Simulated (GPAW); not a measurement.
## Optical response of ZnSe (Stilleite)

Wanted: where ZnSe (Stilleite) starts to absorb, how strongly, and its refractive index.

Main program and level: GPAW 26.7.0; DFT, LDA, plane-wave PAW (GPAW data sets), scalar-relativistic, RPA, optical limit.

**1. Starting point**

The structure is cubic, space group F-43m (No. 216). The conventional cell has a = 5.668 Å, b = 5.668 Å, c = 5.668 Å, α = 90.00°, β = 90.00°, γ = 90.00°. Nearest to Se lie 4 Zn at 2.45 Å. Nearest to Zn lie 4 Se at 2.45 Å. Farther neighbours and most contacts between anions are not listed.

As a file:

```xyz
2
Lattice="0.0000 2.8338 2.8338 2.8338 0.0000 2.8338 2.8338 2.8338 0.0000" Properties=species:S:1:pos:R:3 pbc="T T T"
Se    4.2507    4.2507    4.2507
Zn    0.0000    0.0000    0.0000
```

**2. Bands for the response**

At the fixed density, many empty bands are solved on the mesh of the response, since the spectrum sums over them.

This step: DFT, LDA, plane-wave PAW (GPAW data sets), scalar-relativistic, bands at fixed density (GPAW 26.7.0).

Contents of nscf.py:

```python
from ase.dft.bandgap import bandgap
from gpaw import GPAW, FermiDirac

calc = GPAW('gs.gpw').fixed_density(kpts={'size': (11, 11, 11), 'gamma': True}, nbands=50, convergence={'bands': 44},
                                    occupations=FermiDirac(0.001), txt='nscf.txt')
print('gap (eV)', bandgap(calc, output=None)[0])
print('direct gap (eV)', bandgap(calc, direct=True, output=None)[0])
print('top band over the Fermi level (eV)', min(calc.get_eigenvalues(kpt=k)[43] for k in range(len(calc.get_ibz_k_points()))) - calc.get_fermi_level())
calc.write('full.gpw', mode='all')
```

On the command line:

```bash
> OMP_NUM_THREADS=1 python nscf.py
```

Numbers of over 12 decimals in the logs are rounded to 6 here.

The log of the run:

```text
Diagonalizing LCAO Hamiltonian
Converting LCAO to pw mode
convergence criteria:
- Maximum integral of absolute [eigenst]ate change: 4e-08 eV^2 / valence electron
maximum number of iterations: 150

SCF iterations
|iter     |      energy | eigst |  dens |
|iter:   1||             | +3.99 |       |
|iter:   2||             | +2.76 |       |
|iter:   3||             | +1.96 |       |
|iter:   4||             | +1.07 |       |
|iter:   5||             | +0.37 |       |
|iter:   6||             | -0.49 |       |
|iter:   7||             | -1.24 |       |
|iter:   8||             | -2.10 |       |
|iter:   9||             | -2.89 |       |
|iter:  10||             | -3.71 |       |
|iter:  11||             | -4.46 |       |
|iter:  12||             | -5.20 |       |
|iter:  13||             | -5.87 |       |
|iter:  14||             | -6.50 |       |
|iter:  15||             | -7.05 |       |
|iter:  16||             | -7.53c|       |
SCF steps: 16
  __  _  _
 | _ |_)|_||  |
 |__||  | ||/\| - 26.7.0

Versions:
  Python: 3.12.14
  ASE:    3.29.0
  Numpy:  2.5.5
  Scipy:  1.18.1
  Libxc:  7.0.0

Input parameters:
  mode=PW(ecut=500.0),
  convergence={'bands': 44},
  gpts=array([21, 21, 21]),
  kpts=MonkhorstPack(size=(11, 11, 11), gamma=True),
  maxiter=150,
  nbands=50,
  occupations=Occupations(name='fermi-dirac', width=0.001, fixmagmom=False),
  parallel={},
  xc=XC(name='LDA')

--- standard output ---
gap (eV) 1.044386
direct gap (eV) 1.044386
top band over the Fermi level (eV) 40.618775
```

Wall time 1.7 min (1 thread of Arm Neoverse V1, shared host); peak memory 0.2 GiB.

Read-outs, printed or worked out from the files:

| Item | Value |
| --- | --- |
| gap on the k-mesh | 1.044 eV |
| direct gap on the mesh | 1.044 eV |

**3. Dielectric function, RPA**

Transitions between filled and empty bands, summed over the zone, give the optical response, so mesh, band count and broadening shape it.

The induced potential is part of this response.

This step: DFT, LDA, plane-wave PAW (GPAW data sets), scalar-relativistic, RPA, optical limit (GPAW 26.7.0).

Contents of df.py:

```python
from gpaw.response.df import DielectricFunction

df = DielectricFunction('full.gpw', frequencies={'type': 'nonlinear', 'domega0': 0.03, 'omega2': 8},
                        ecut=50,
                        eta=0.15,
                        nbands=44,
                        txt='df.txt')
for direction in ['x']:
    df.get_dielectric_function(xc='RPA', direction=direction, filename=f'df_{direction}.csv')
```

On the command line:

```bash
> OMP_NUM_THREADS=1 python df.py
```

The log of the run:

```text
Using integrator: PointIntegrator
NonLinearFrequencyDescriptor(from 0.000 to 58.991 eV, 486 points)
Nonperiodic BCs:  [False False False]
Using integrator: PointIntegrator
NonLinearFrequencyDescriptor(from 0.000 to 58.991 eV, 486 points)
Nonperiodic BCs:  [False False False]

Calculating chi0 body with:
    Ground state adapter containing:
    Number of spins: 1
    Number of kpoints: 1331
    Number of irreducible kpoints: 56
    Number of completely occupied states: 9
    Number of partially occupied states: 9

    Linear response parametrization:
    q_c: [0.0, 0.0, 0.0]
    Number of frequency points: 486
    Planewave cutoff: 50.0
    Number of bands: 44
    Number of planewaves: 27
    Broadening (eta): 0.15

Integrating chi0 body.

Symmetries of q_c:
    Direct symmetries (Uq -> q): 24
    Indirect symmetries (TUq -> q): 24
In total 48 allowed symmetries.

56 groups of equivalent kpoints. 95.792637% reduction.

Integral kind: spectral function

Calculating chi0 optical extensions with:
    Ground state adapter containing:
    Number of spins: 1
    Number of kpoints: 1331
    Number of irreducible kpoints: 56
    Number of completely occupied states: 9
    Number of partially occupied states: 9

    Linear response parametrization:
    Number of frequency points: 486
    Planewave cutoff: 50.0
    Number of bands: 44
    Number of planewaves: 27
    Broadening (eta): 0.15
Integrating chi0 head and wings.

Symmetries of q_c:
    Direct symmetries (Uq -> q): 24
    Indirect symmetries (TUq -> q): 24
In total 48 allowed symmetries.

56 groups of equivalent kpoints. 95.792637% reduction.

Integral kind: spectral function wings
```

It took 12 s on 1 thread; peak memory 0.23 GiB.

This step gave:

| Quantity | Value |
| --- | --- |
| electronic dielectric constant ε∞, mean over x, y and z (by symmetry where fewer were run) | 7.720 |

Some rows of df_x.csv (energy; Re and Im without local fields; Re and Im with them):

```text
0.000000, 8.453019, -0.000000, 7.719694, -0.000000
0.429336, 8.619118, 0.137652, 7.881823, 0.135116
0.878195, 9.322420, 0.906055, 8.574473, 0.908812
1.347938, 8.464729, 0.699347, 7.658943, 0.691848
1.840057, 9.398743, 2.759477, 8.547458, 2.753350
2.356191, 9.693854, 2.209099, 8.706201, 2.160512
2.898142, 10.864544, 3.428188, 9.684820, 3.257954
3.467895, 8.979051, 5.065573, 7.667011, 4.739162
4.067647, 6.031556, 6.471681, 4.748896, 6.103046
4.699832, 8.429772, 8.842450, 6.571253, 7.443142
5.367152, 3.295428, 12.762063, 3.052373, 10.210206
6.072622, -3.256119, 8.125785, -2.796790, 7.317457
6.819608, 1.003683, 8.036547, 1.116446, 5.287701
7.611886, -3.451474, 5.963003, -1.869496, 5.510544
8.453705, -2.816467, 3.523789, -1.833555, 3.474671
9.349861, -1.732059, 2.651265, -1.081687, 2.455798
10.305790, -1.754787, 1.910267, -1.144436, 2.031287
11.327680, -1.088917, 1.293580, -0.739099, 1.364214
12.422601, -0.820698, 0.906079, -0.610184, 1.033144
13.598673, -0.504580, 0.722801, -0.352199, 0.766973
```

The Im ε, E ∥ x has structure finer than the step of the table below, so its rows give means over 0.25 eV, whole bins alone (the curve runs from 0 to 14.0 eV). Peaks (eV: height): 3.220: 7.57, 3.850: 8.37, 5.221: 11.3, 7.438: 6.27.

Sum at mesh points, not converged in k; values under the direct gap are tails of Lorentzian lines. Table of Im ε, E ∥ x by photon energy; means over each step:

photon energy (eV), Im ε, E ∥ x and a bar:
```
     0.25        0.1 
     0.50        0.2 
     0.75        0.5 #
     1.00        1.5 ####
     1.25        1.0 ###
     1.50        0.8 ##
     1.75        2.0 #####
     2.00        2.1 ######
     2.25        1.9 #####
     2.50        2.6 #######
     2.75        3.0 ########
     3.00        4.5 ############
     3.25        6.7 ###################
     3.50        5.1 ##############
     3.75        7.4 #####################
     4.00        6.9 ###################
     4.25        5.5 ###############
     4.50        6.1 #################
     4.75        7.5 #####################
     5.00        8.3 #######################
     5.25       10.8 ##############################
     5.50       10.5 #############################
     5.75       10.2 ############################
     6.00        8.5 ########################
     6.25        5.3 ###############
     6.50        4.5 ############
     6.75        4.8 #############
     7.00        6.0 #################
     7.25        5.7 ################
     7.50        6.0 #################
     7.75        4.8 #############
     8.00        4.2 ###########
     8.25        4.0 ###########
     8.50        3.4 #########
     8.75        3.1 #########
     9.00        2.6 #######
     9.25        2.4 ######
     9.50        2.4 #######
     9.75        2.0 #####
    10.00        2.0 #####
    10.25        2.1 ######
    10.50        1.8 #####
    10.75        1.6 ####
    11.00        1.4 ####
    11.25        1.4 ####
    11.50        1.3 ###
    11.75        1.4 ####
    12.00        1.4 ####
    12.25        1.1 ###
    12.50        1.0 ###
    12.75        0.9 ##
    13.00        0.9 ##
    13.25        0.9 ##
    13.50        0.8 ##
    13.75        0.7 ##
```

The reflectivity at normal incidence, E ∥ x has structure finer than the step of the table below, so its rows give means over 0.5 eV, whole bins alone (the curve runs from 0 to 14.0 eV). Peaks (eV: height): 3.85: 33.0, 6.02: 47.4, 7.61: 41.6, 8.96: 41.6, 9.68: 39.8, 10.81: 38.6, 12.26: 36.5.

Sum at mesh points, not converged in k. The reflectivity at normal incidence, E ∥ x by photon energy; means over each step:

photon energy (eV), reflectivity at normal incidence, E ∥ x (%) and a bar from the least value:
```
      0.5       22.8 
      1.0       23.2 #
      1.5       23.5 #
      2.0       24.1 ##
      2.5       25.9 ####
      3.0       29.9 ##########
      3.5       28.7 ########
      4.0       29.4 #########
      4.5       28.5 ########
      5.0       33.7 ###############
      5.5       39.6 ######################
      6.0       45.3 ##############################
      6.5       32.2 #############
      7.0       31.8 ############
      7.5       38.1 ####################
      8.0       39.2 ######################
      8.5       40.5 ########################
      9.0       40.5 ########################
      9.5       37.4 ###################
     10.0       33.3 ##############
     10.5       36.2 ##################
     11.0       35.5 #################
     11.5       31.1 ###########
     12.0       32.2 #############
     12.5       34.3 ###############
     13.0       30.6 ##########
     13.5       31.1 ###########
```

Sum at mesh points, not converged in k; values under the direct gap are tails of Lorentzian lines. Loss function −Im 1/ε at q → 0, E ∥ x against energy loss; read off at these points:

```csv
energy loss (eV),"loss function −Im 1/ε at q → 0, E ∥ x"
0.00,0
0.50,0.00273
1.00,0.0243
1.50,0.0107
2.00,0.0332
2.50,0.0311
3.00,0.0330
3.50,0.0563
4.00,0.0995
4.50,0.0739
5.00,0.0755
5.50,0.0893
6.00,0.108
6.50,0.220
7.00,0.164
7.50,0.155
8.00,0.209
8.50,0.233
9.00,0.272
9.50,0.317
10.00,0.430
10.50,0.425
11.00,0.517
11.50,0.632
11.63,0.666
12.00,0.562
12.50,0.728
13.00,0.915
13.50,1.05
```

The Im ε, E ∥ x has structure finer than the step of the table below, so its rows give means over 0.25 eV, whole bins alone (the curve runs from 0 to 14.0 eV). Peaks (eV: height): without local fields 3.220: 7.90, 3.850: 8.98, 5.221: 14.4, 6.930: 8.63; with local fields 3.220: 7.57, 3.850: 8.37, 5.221: 11.3, 7.438: 6.27.

Sum at mesh points, not converged in k; values under the direct gap are tails of Lorentzian lines. The Im ε, E ∥ x by photon energy; means over each step:

```csv
photon energy (eV),without local fields,with local fields
0.25,0.0710,0.0694
0.50,0.181,0.178
0.75,0.499,0.498
1.00,1.53,1.54
1.25,0.969,0.969
1.50,0.784,0.772
1.75,1.97,1.96
2.00,2.09,2.08
2.25,1.92,1.88
2.50,2.63,2.56
2.75,3.16,3.03
3.00,4.74,4.47
3.25,6.99,6.69
3.50,5.47,5.10
3.75,8.03,7.40
4.00,7.37,6.95
4.25,5.99,5.50
4.50,7.06,6.13
4.75,8.94,7.46
5.00,10.6,8.29
5.25,13.6,10.8
5.50,13.0,10.5
5.75,12.2,10.2
6.00,9.52,8.49
6.25,6.19,5.30
6.50,5.91,4.46
6.75,7.21,4.85
7.00,8.24,5.96
7.25,7.38,5.69
7.50,6.96,6.02
7.75,5.29,4.81
8.00,4.62,4.16
8.25,4.27,4.02
8.50,3.48,3.42
8.75,3.08,3.12
9.00,2.56,2.62
9.25,2.50,2.36
9.50,2.44,2.42
9.75,2.03,1.97
10.00,2.23,2.02
10.25,2.07,2.10
10.50,1.76,1.84
10.75,1.50,1.64
11.00,1.38,1.44
11.25,1.32,1.39
11.50,1.26,1.29
11.75,1.36,1.39
12.00,1.22,1.40
12.25,0.958,1.13
12.50,0.892,1.02
12.75,0.840,0.924
13.00,0.860,0.915
13.25,0.807,0.886
13.50,0.726,0.776
13.75,0.700,0.747
```

Optical constants at common wavelengths, from n + ik = √ε:

```csv
wavelength (nm),n,k,R (%),1/α
1064,2.69,0.239,21.4,354 nm
633,2.77,0.418,23.0,120 nm
450,3.05,0.508,26.8,70 nm
405,3.36,0.787,31.5,41 nm
365,2.76,0.884,26.1,33 nm
308,2.52,1.300,28.4,19 nm
193,1.39,1.616,33.2,9.5 nm
```

Below the direct gap, k and the depth come from the tails of the Lorentzian lines, not from transitions.

Rows near the edge hang on the gap, which this functional as a rule makes too small, and phonon-assisted absorption is left out.

**4. Results**

| Item | Value |
| --- | --- |
| electronic dielectric constant ε∞, mean over x, y and z (by symmetry where fewer were run) (RPA) | 7.72 |

What this shows: At this level (LDA, RPA) ZnSe has ε∞ = 7.72 and n = 2.90 at 1550 nm. On the mesh the gap is 1.04 eV and the least direct gap 1.04 eV. Local fields change the static value along x from 8.45 to 7.72 (-9 %). Excitons and phonon-assisted transitions are missing; LDA gaps are as a rule too small, which pulls the onset down and ε∞ up. In this version of GPAW the matrix elements of the optical limit are incomplete, which can lower ε − 1 by up to a tenth where first-row anions or d states rule, and shift it by more in d metals. The sum runs over mesh points 0.17 Å⁻¹ apart with no interpolation, so peaks are partly noise of the mesh; over so small a direct gap single mesh points weigh heavily, so ε∞, n and their changes from run to run can be far off.

[Machine, clock and banner lines and Python warnings are left out of the logs.]

[Logs are printed without paths, hosts, clocks, repeated set-up lines and the standing remarks that a program may print on its own settings, such as how far it seeks lower states.]

[Hosts, paths, dates, database ids (printed as entryN), source tags and the programs' standing remarks are cut or masked in the printed files.]
